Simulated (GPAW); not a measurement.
## Optical spectrum of BP, level by level

Settings are changed, step by step, from a base run on BP.

Calculated with GPAW 26.7.0; DFT, PBE, plane-wave PAW (GPAW data sets), scalar-relativistic, RPA, optical limit.

**1. The starting structure**

Symmetry: F-43m, No. 216, cubic system. Conventional cell: a = 4.538 Å, b = 4.538 Å, c = 4.538 Å, α = 90.00°, β = 90.00°, γ = 90.00°. P has 4 B at 1.97 Å nearest. Nearest to B lie 4 P at 1.97 Å. Farther neighbours are not listed.

As a file:

```
P B
1.0
     0.00000    2.26900    2.26900
     2.26900    0.00000    2.26900
     2.26900    2.26900    0.00000
P B
1 1
Direct
  0.75000 0.75000 0.75000
  0.00000 0.00000 0.00000
```

**2. Bands for the response**

At the fixed density, many empty bands are solved on the mesh of the response, since the spectrum sums over them.

This step: DFT, PBE, plane-wave PAW (GPAW data sets), scalar-relativistic, bands at fixed density (GPAW 26.7.0).

nscf.py reads:

```python
from ase.dft.bandgap import bandgap
from gpaw import GPAW, FermiDirac

calc = GPAW('gs.gpw').fixed_density(kpts={'size': (15, 15, 15), 'gamma': True}, nbands=26, convergence={'bands': 20},
                                    occupations=FermiDirac(0.001), txt='nscf.txt')
print('gap (eV)', bandgap(calc, output=None)[0])
print('direct gap (eV)', bandgap(calc, direct=True, output=None)[0])
print('top band over the Fermi level (eV)', min(calc.get_eigenvalues(kpt=k)[19] for k in range(len(calc.get_ibz_k_points()))) - calc.get_fermi_level())
calc.write('full.gpw', mode='all')
```

Started as:

```sh
$ OMP_NUM_THREADS=1 python nscf.py
```

Numbers of over 12 decimals in the logs are rounded to 6 here.

The program printed:

```text
Diagonalizing LCAO Hamiltonian
Converting LCAO to pw mode
convergence criteria:
- Maximum integral of absolute [eigenst]ate change: 4e-08 eV^2 / valence electron
maximum number of iterations: 150

SCF iterations
|iter     |      energy | eigst |  dens |
|iter:   1||             | +3.27 |       |
|iter:   2||             | +1.53 |       |
|iter:   3||             | -0.81 |       |
|iter:   4||             | -2.55 |       |
|iter:   5||             | -4.48 |       |
|iter:   6||             | -6.08 |       |
|iter:   7||             | -7.22 |       |
|iter:   8||             | -8.23c|       |
SCF steps: 8
  __  _  _
 | _ |_)|_||  |
 |__||  | ||/\| - 26.7.0

Versions:
  Python: 3.12.14
  ASE:    3.29.0
  Numpy:  2.5.5
  Scipy:  1.18.1
  Libxc:  7.0.0

Input parameters:
  mode=PW(ecut=550.0),
  convergence={'bands': 20},
  gpts=array([18, 18, 18]),
  kpts=MonkhorstPack(size=(15, 15, 15), gamma=True),
  maxiter=150,
  nbands=26,
  occupations=Occupations(name='fermi-dirac', width=0.001, fixmagmom=False),
  parallel={},
  xc=XC(name='PBE')

--- standard output ---
gap (eV) 1.245286
direct gap (eV) 3.405526
top band over the Fermi level (eV) 30.105842
```

Run time: 32 s. Hardware: 1 thread of Arm Neoverse V2, shared host; peak memory 0.18 GiB.

Numbers from this step:

| Item | Value |
| --- | --- |
| gap on the k-mesh | 1.245 eV |
| direct gap on the mesh | 3.406 eV |

**3. Dielectric function, RPA**

Transitions between filled and empty bands, summed over the zone, give the optical response, so mesh, band count and broadening shape it.

The induced potential is part of this response.

This step: DFT, PBE, plane-wave PAW (GPAW data sets), scalar-relativistic, RPA, optical limit (GPAW 26.7.0).

df.py reads:

```python
from gpaw.response.df import DielectricFunction

df = DielectricFunction('full.gpw', frequencies={'type': 'nonlinear', 'domega0': 0.03, 'omega2': 8},
                        ecut=70,
                        eta=0.12,
                        nbands=20,
                        txt='df.txt')
for direction in ['x']:
    df.get_dielectric_function(xc='RPA', direction=direction, filename=f'df_{direction}.csv')
```

Started as:

```sh
$ OMP_NUM_THREADS=1 python df.py
```

The program printed:

```text
Using integrator: PointIntegrator
NonLinearFrequencyDescriptor(from 0.000 to 52.646 eV, 472 points)
Nonperiodic BCs:  [False False False]
Using integrator: PointIntegrator
NonLinearFrequencyDescriptor(from 0.000 to 52.646 eV, 472 points)
Nonperiodic BCs:  [False False False]

Calculating chi0 body with:
    Ground state adapter containing:
    Number of spins: 1
    Number of kpoints: 3375
    Number of irreducible kpoints: 120
    Number of completely occupied states: 4
    Number of partially occupied states: 4

    Linear response parametrization:
    q_c: [0.0, 0.0, 0.0]
[...]
Calculating chi0 optical extensions with:
    Ground state adapter containing:
    Number of spins: 1
    Number of kpoints: 3375
    Number of irreducible kpoints: 120
    Number of completely occupied states: 4
    Number of partially occupied states: 4

    Linear response parametrization:
    Number of frequency points: 472
    Planewave cutoff: 70.0
    Number of bands: 20
    Number of planewaves: 27
    Broadening (eta): 0.12
Integrating chi0 head and wings.

Symmetries of q_c:
    Direct symmetries (Uq -> q): 24
    Indirect symmetries (TUq -> q): 24
In total 48 allowed symmetries.

120 groups of equivalent kpoints. 96.444444% reduction.

Integral kind: spectral function wings
```

Run time: 4.6 s. Hardware: 1 thread; peak memory 0.21 GiB.

Read-outs, printed or worked out from the files:

```
electronic dielectric constant ε∞, mean over x, y and z (by symmetry where fewer were run) : 8.816
main peak of Im epsilon, first axis                                                        : 5.794 eV
```

The Im ε, E ∥ x has structure finer than the step of the table below, so its rows give means over 0.5 eV, whole bins alone (the curve runs from 0 to 14.0 eV). Peaks (eV: height): 5.82: 30.4, 6.44: 30.0.

Values under the direct gap are tails of Lorentzian lines. Im ε, E ∥ x against photon energy; means over each step:

```
photon energy (eV)  Im ε, E ∥ x
               0.5       0.0273
               1.0       0.0579
               1.5       0.0960
               2.0        0.150
               2.5        0.242
               3.0        0.481
               3.5         2.17
               4.0         4.23
               4.5         6.86
               5.0         10.3
               5.5         20.3
               6.0         23.7
               6.5         23.3
               7.0         11.8
               7.5         7.26
               8.0         7.29
               8.5         7.65
               9.0         5.23
               9.5         3.26
              10.0         2.67
              10.5         2.98
              11.0         2.84
              11.5         2.25
              12.0         1.51
              12.5         1.56
              13.0         1.47
              13.5         1.32
```

**4. ALDA kernel with scissors of 2 eV**

The adiabatic LDA kernel adds short-range exchange and correlation to the response; in crystals it binds no excitons.

This step: DFT, PBE, plane-wave PAW (GPAW data sets), scalar-relativistic, linear-response TDDFT with the ALDA kernel, optical limit (GPAW 26.7.0).

Edit df.py of step 3 so:

```diff
@@ -6,4 +6,5 @@
                         nbands=20,
+                        eshift=2,
                         txt='df.txt')
 for direction in ['x']:
-    df.get_dielectric_function(xc='RPA', direction=direction, filename=f'df_{direction}.csv')
+    df.get_dielectric_function(xc='ALDA', direction=direction, filename=f'df_{direction}.csv')
```

Started as:

```sh
$ OMP_NUM_THREADS=1 python df.py
```

The program printed:

```text
Using integrator: PointIntegrator
NonLinearFrequencyDescriptor(from 0.000 to 52.646 eV, 472 points)
Nonperiodic BCs:  [False False False]
Using integrator: PointIntegrator
NonLinearFrequencyDescriptor(from 0.000 to 52.646 eV, 472 points)
Nonperiodic BCs:  [False False False]

Calculating chi0 body with:
    Ground state adapter containing:
    Number of spins: 1
    Number of kpoints: 3375
    Number of irreducible kpoints: 120
    Number of completely occupied states: 4
    Number of partially occupied states: 4

    Linear response parametrization:
    q_c: [0.0, 0.0, 0.0]
[...]
Calculating chi0 optical extensions with:
    Ground state adapter containing:
    Number of spins: 1
    Number of kpoints: 3375
    Number of irreducible kpoints: 120
    Number of completely occupied states: 4
    Number of partially occupied states: 4

    Linear response parametrization:
    Number of frequency points: 472
    Planewave cutoff: 70.0
    Number of bands: 20
    Number of planewaves: 27
    Broadening (eta): 0.12
Integrating chi0 head and wings.

Symmetries of q_c:
    Direct symmetries (Uq -> q): 24
    Indirect symmetries (TUq -> q): 24
In total 48 allowed symmetries.

120 groups of equivalent kpoints. 96.444444% reduction.

Integral kind: spectral function wings
```

Run time: 5.3 s. Hardware: 1 thread; peak memory 0.35 GiB.

This step gave:

```
electronic dielectric constant ε∞, mean over x, y and z (by symmetry where fewer were run) : 7.221
main peak of Im epsilon, first axis                                                        : 7.762 eV
```

The Im ε has structure finer than the step of the table below, so its rows give means over 0.5 eV, whole bins alone (the curve runs from 0 to 14.0 eV). Peaks (eV: height): base run 5.82: 30.4, 6.44: 30.0; ALDA kernel with scissors of 2 eV 7.79: 33.5, 8.39: 30.3.

The runs together. Im ε against photon energy; means over each step:

```
photon energy (eV)  base run  ALDA kernel with scissors of 2 eV
               0.5    0.0273                             0.0115
               1.0    0.0579                             0.0237
               1.5    0.0960                             0.0372
               2.0     0.150                             0.0530
               2.5     0.242                             0.0725
               3.0     0.481                             0.0979
               3.5      2.17                              0.133
               4.0      4.23                              0.188
               4.5      6.86                              0.283
               5.0      10.3                              0.539
               5.5      20.3                               2.32
               6.0      23.7                               4.58
               6.5      23.3                               7.56
               7.0      11.8                               11.8
               7.5      7.26                               23.9
               8.0      7.29                               25.5
               8.5      7.65                               23.2
               9.0      5.23                               11.4
               9.5      3.26                               7.24
              10.0      2.67                               7.47
              10.5      2.98                               7.42
              11.0      2.84                               4.93
              11.5      2.25                               3.11
              12.0      1.51                               2.64
              12.5      1.56                               2.96
              13.0      1.47                               2.70
              13.5      1.32                               2.12
```

ε∞ goes from 8.82 to 7.22 and the main peak goes from 5.79 to 7.76 eV, at about the same cost with the bands' step included (this step alone took 5.3 s, against 4.6 s). Kernel and scissors change together here, so their effects are mixed.

**5. What came out**

| Item | Value |
| --- | --- |
| electronic dielectric constant ε∞, mean over x, y and z (by symmetry where fewer were run) (RPA) | 8.82 |
| main peak of Im epsilon, first axis | 5.79 eV |

ε∞ moves in “ALDA kernel with scissors of 2 eV” (-18 %). On the mesh the gap is 1.25 eV and the least direct gap 3.41 eV, so on this mesh the band edges lie at different points. In the base spectrum excitons and phonon-assisted transitions are missing; PBE gaps are as a rule too small, which pulls the onset down and ε∞ up. The sum runs over mesh points, so small or evenly spaced maxima can still be ripples of the mesh.

[Machine, clock and banner lines and Python warnings are left out of the logs.]

[Logs are printed without paths, hosts, clocks, repeated set-up lines and the standing remarks that a program may print on its own settings, such as how far it seeks lower states.]

[Hosts, paths, dates, database ids (printed as entryN), source tags and the programs' standing remarks are cut or masked in the printed files.]
